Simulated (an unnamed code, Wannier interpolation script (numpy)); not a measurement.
# MnSe: Hall response under strain, part 2 of 2

Aim: follow the Hall conductivities of MnSe as the cell is strained.

unnamed code; PBE, plane waves, spinors with spin–orbit coupling; Wannier interpolation.

So far. Step 4 (Berry-phase sums): On the meshes from coarse to fine the spin Hall component y:zx at 300 K reads 17, 15 and 15 (hbar/e) S/cm. The value is small. Step 5 (SCF on spinors, the unnamed code): The run ends ferromagnetic, in the typed pattern.

The database entry behind the starting cell is an old determination (1938), so it need not match the best structure at ambient conditions.

### 7. Berry-phase sums

Level of this step: Wannier interpolation of PBE plane-wave DFT on spinors with spin-orbit coupling, norm-conserving fully relativistic potentials; rigid bands, intrinsic parts; majority spin along the axis (Wannier interpolation script (numpy)).

The script again builds its own model from the overlaps and sums it.

berry.in reads:

```
seed = w
model = projections
fermi_energy = 9.36533
temperature = 300
threads = 2
electrons = 13
moments = -0.000 3.960 0.000  -0.000 0.179 0.000
meshes = 20 20 20  44 44 44  64 64 64
reduce_mesh = true
outer_window = -5.04 19.46
frozen_window = -5.04 12.37
subspace_iterations = 15
spread_steps = 150
start = atomic
broadening = 0.1
plane = -0.0 -0.5 -0.5  0 1 0  0 0 1
plane_points = 61
node_window = 0.2
node_mesh = 14
tight_binding_limit = true
bands_file = bands.tsv
path = 0 0 0  -0.5 -0.5 0  -0.375 -0.375 0.25  -0.375 -0 0.375  0 0 0  -0 -0 0.5
check_window = 1.5
```

On the command line:

```
> python berry.py berry.in
```

Numbers of over 12 decimals in the logs are rounded to 6 here.

The log of the run:

```text
Wannier interpolation of Berry-phase quantities

 bands 47, functions 20, k-points 64 (4 4 4), neighbours 8
 states in the outer window: 23 to 28; frozen: 17 to 19
 subspace: Omega_I = 23.1700 A^2 after 15 iterations; least singular value of the projections 3.61e-12; spread descent 150 steps; share on the trial orbitals 0.9805
 total spread 29.9610 A^2
   n      centre (A)                     spread (A^2)
   1    0.0016    0.0000    0.0002     3.5835
   2    0.0013    0.0010    0.0030     4.4642
   3   -0.0001   -0.0001    0.0002     0.8055
   4    0.0000    0.0001    0.0001     0.8053
   5   -0.0002    0.0001    0.0001     0.8690
   6    0.0000   -0.0001    0.0001     0.8690
[...]
sums are averaged over 8 operations of the point group (4 with time reversal)
 Fermi level of the model for 13 electrons at 300 K: 9.3311 eV (-34 meV from the typed one)

 bands on the path within 1.5 eV of the Fermi level: miss against the run's own, r.m.s. 23.2 meV, largest 86 meV (657 levels)
 model ready after 7 s

 anomalous Hall conductivity at the Fermi level (S/cm)
   mesh            T = 0: yz          zx          xy    |  T: yz          zx          xy       seconds   points summed
   20   20   20          0.0       -24.2         0.0  |         0.0       -11.6         0.0       2.9      8000
   44   44   44          0.0        -2.4         0.0  |         0.0        -0.5         0.0       4.7     12864
   64   64   64          0.0         0.0         0.0  |         0.0        -2.3         0.0      14.2     37696
 mesh 20 20 20: spin Hall z:xy x:yz y:zx       5.0       2.3     -10.1; orbital     108.1     157.0     138.4; Nernst   0.000   0.025   0.000
 mesh 44 44 44: spin Hall z:xy x:yz y:zx       4.0      -0.3     -14.8; orbital     112.3     159.3     138.4; Nernst   0.000   0.090   0.000
 mesh 64 64 64: spin Hall z:xy x:yz y:zx       4.0       0.1     -14.1; orbital     113.9     160.1     140.1; Nernst   0.000   0.100   0.000
 without the off-diagonal position elements, mesh 44 44 44, at T:         0.0        -1.4         0.0
 largest part removed by the averaging on the shifted mesh 20 20 20 (noise of model and mesh): ahc 11, shc 5, ohc 30

 at the Fermi level, T = 300 K: states below 13.000, density of states 1.470 /eV a cell
 anomalous Nernst conductivity yz zx xy (A/(m K)):     0.000     0.100     0.000
 plasma energies xx yy zz (eV):    2.360    2.371    2.360
 spin moment of the model (muB):    0.000    4.722    0.000
 orbital moment about the atoms (muB):   0.0000   0.0220   0.0000
 spin Hall conductivity ((hbar/e) S/cm); rows current, columns field
   x         0.0        0.0        0.0
             0.0        0.0        0.1
             0.0       -4.0        0.0
   y         0.0        0.0       14.1
             0.0        0.0        0.0
           -14.1        0.0        0.0
   z         0.0        4.0        0.0
            -0.1        0.0        0.0
             0.0        0.0        0.0
 orbital (atom-centred) Hall conductivity ((hbar/e) S/cm); rows current, columns field
   x         0.0        0.0        0.0
             0.0        0.0      160.1
             0.0     -113.9        0.0
   y         0.0        0.0     -140.1
             0.0        0.0        0.0
           140.1        0.0        0.0
   z         0.0      113.9        0.0
          -160.1        0.0        0.0
             0.0        0.0        0.0
 Berry curvature dipole D_ab:   0.0024   0.0000   0.0000   0.0000   0.0000   0.0000   0.0000   0.0000  -0.0024

[...]
curvature map on 61 x 61 points: largest |Omega| x y z (A^2)      320.2      319.2      321.0

 touching points of neighbouring bands within 0.2 eV: 0 found (1 s; the search isn't exhaustive)
    k (fractional)              lower band  E-EF (eV)  Chern number

 done after 34 s
```

Elapsed: 34 s, on 2 threads of Arm Neoverse V1, shared host; peak memory 0.15 GiB; 61 s of CPU time.

Counting electrons on the dense mesh moves the Fermi energy by -34 meV from the typed one; the mesh and smearing of the self-consistent run and the miss of the model all enter. All sums of the script use the moved value.

The model follows the run's bands within 1.5 eV of the Fermi energy to 23 meV r.m.s. and 86 meV at worst, inside the 50 and 400 meV that were set as limits.

On the meshes from coarse to fine the Hall conductivity along the spin axis at 300 K reads -12, -1 and -2 S/cm. The value is small, and the last step changes it by about 2.

On the meshes from coarse to fine the spin Hall component y:zx at 300 K reads -10, -15 and -14 (hbar/e) S/cm. The value is small, and the last step changes it by about 0.7.

### 8. The other members

The remaining members follow the same steps, on meshes that follow the cell. Their meshes and the values on the three meshes of the zone sum are listed; a run whose values don't stand shows the reason.

```csv
run,SCF mesh,Wannier mesh,finest sum,net moment (μB),"Hall value where the run is magnetic, else spin Hall, on the three meshes"
axial strain -0.020,6×6×6,4×4×4,64×64×64,4.93,"-102, -128, -97"
volume strain +0.060,6×6×6,4×4×4,72×72×72,4.98,the electron count at the typed Fermi energy is off
volume strain +0.030,6×6×6,4×4×4,60×60×60,4.97,"-73, -190, -68"
```

### 9. Side by side

```
                 run  Hall conductivity along the spin axis (S/cm)  spin Hall conductivity ((hbar/e) S/cm)  miss along the path near the Fermi energy, r.m.s. (eV)  core-minutes
          unstrained                                           -29                                      15                                                  0.0264           5.3
volume strain -0.060                                            -2                                     -14                                                  0.0232           5.5
 axial strain -0.020                                           -97                                      50                                                  0.0269           5.2
volume strain +0.030                                           -68                                      34                                                  0.0265           5.4
```

The runs together. Table of anomalous Hall conductivity by shift of the Fermi energy, zero at the neutral filling:

```csv
shift of the Fermi energy (eV),unstrained (S/cm),volume strain -0.060 (S/cm),axial strain -0.020 (S/cm),volume strain +0.030 (S/cm)
-1.50,-141,-145,-84.3,-162
-1.40,-173,-152,-99.3,-203
-1.25,-231,-174,-138,-284
-1.15,-283,-189,-186,-352
-1.00,-381,-233,-304,-409
-0.90,-377,-275,-335,-207
-0.80,-160,-331,-176,-57.2
-0.65,-18.4,-348,-49.7,-5.9
-0.55,-0.3,-150,-32.3,2.8
-0.40,6.8,-15.1,-29,5.4
-0.30,7.3,3.7,-29.9,2.9
-0.20,5.7,11.8,-37.6,-8.3
-0.05,-12.8,5,-68.4,-52.7
0.00,-29,-2.3,-96.7,-68.4
0.05,-54.5,-9.1,-129,-67.8
0.20,-97.5,-37.9,-116,-47.8
0.30,-79.4,-68.2,-83.9,-72
0.40,-111,-118,-121,-113
0.55,-280,-264,-320,-295
0.65,-511,-460,-536,-520
0.80,-439,-506,-311,-384
0.90,215,-220,-76.2,368
1.00,442,399,363,467
1.15,120,398,74.3,81.3
1.25,93.2,148,79,82.9
1.40,120,74.9,119,161
1.50,187,107,185,180
```

### 10. Results

| Quantity | Value |
| --- | --- |
| Hall conductivity along the spin axis, unstrained | -29 S/cm, in doubt |
| Hall conductivity along the spin axis, volume strain -0.060 | -2 S/cm, in doubt |
| Hall conductivity along the spin axis, axial strain -0.020 | -97 S/cm, in doubt |
| Hall conductivity along the spin axis, volume strain +0.030 | -68 S/cm, in doubt |

In words: The Hall conductivity along the spin axis spans -97 to -2, but some of these values are in doubt, so no trend is shown. Atoms moved with the cell and were not relaxed. In doubt for unstrained: the Hall value (a trial orbital is missing at some k-point) and the spin Hall value (a trial orbital is missing at some k-point). In doubt for volume strain -0.060: the Hall value (on the coarsest mesh the averaging over the point group removed a part that isn't small against it; a trial orbital is missing at some k-point) and the spin Hall value (a trial orbital is missing at some k-point). In doubt for axial strain -0.020: the Hall value (not converged in the mesh; a trial orbital is missing at some k-point) and the spin Hall value (not converged in the mesh; a trial orbital is missing at some k-point). In doubt for volume strain +0.030: the Hall value (not converged in the mesh; a trial orbital is missing at some k-point) and the spin Hall value (a trial orbital is missing at some k-point). The net moments of the self-consistent runs, an atom, are 2.46 μB (unstrained), 2.37 μB (volume strain -0.060), 2.46 μB (axial strain -0.020), 2.49 μB (volume strain +0.060) and 2.48 μB (volume strain +0.030). The last mesh step of the sums reaches 122 S/cm, and differences under that aren't resolved. Some of the Wannier steps also ran the program's own minimisation, which adds to their cost and isn't used in the sums. Axial strain changes the main axis by the stated share at fixed volume. Only the intrinsic part is computed; wherever there are carriers, scattering adds side-jump and skew parts of either sign. The typed magnetic state was kept; it was not shown to be the lowest, and a real sample may order otherwise.

[Logs and program files are shortened in this print: banners, set-up blocks, solver, clock and traceback lines can be left out without a mark of their own.]

[Logs are printed without paths, hosts, clocks, repeated set-up lines and the standing remarks that a program may print on its own settings, such as how far it seeks lower states.]

[Hosts, paths, dates, database ids (printed as entryN), source tags and the programs' standing remarks are cut or masked in the printed files.]

[Where a cell is said to come from a database of computed structures, the database is the Materials Project.]

[Lattice constants of own cells that a recipe calls measured were typed without a cited source.]
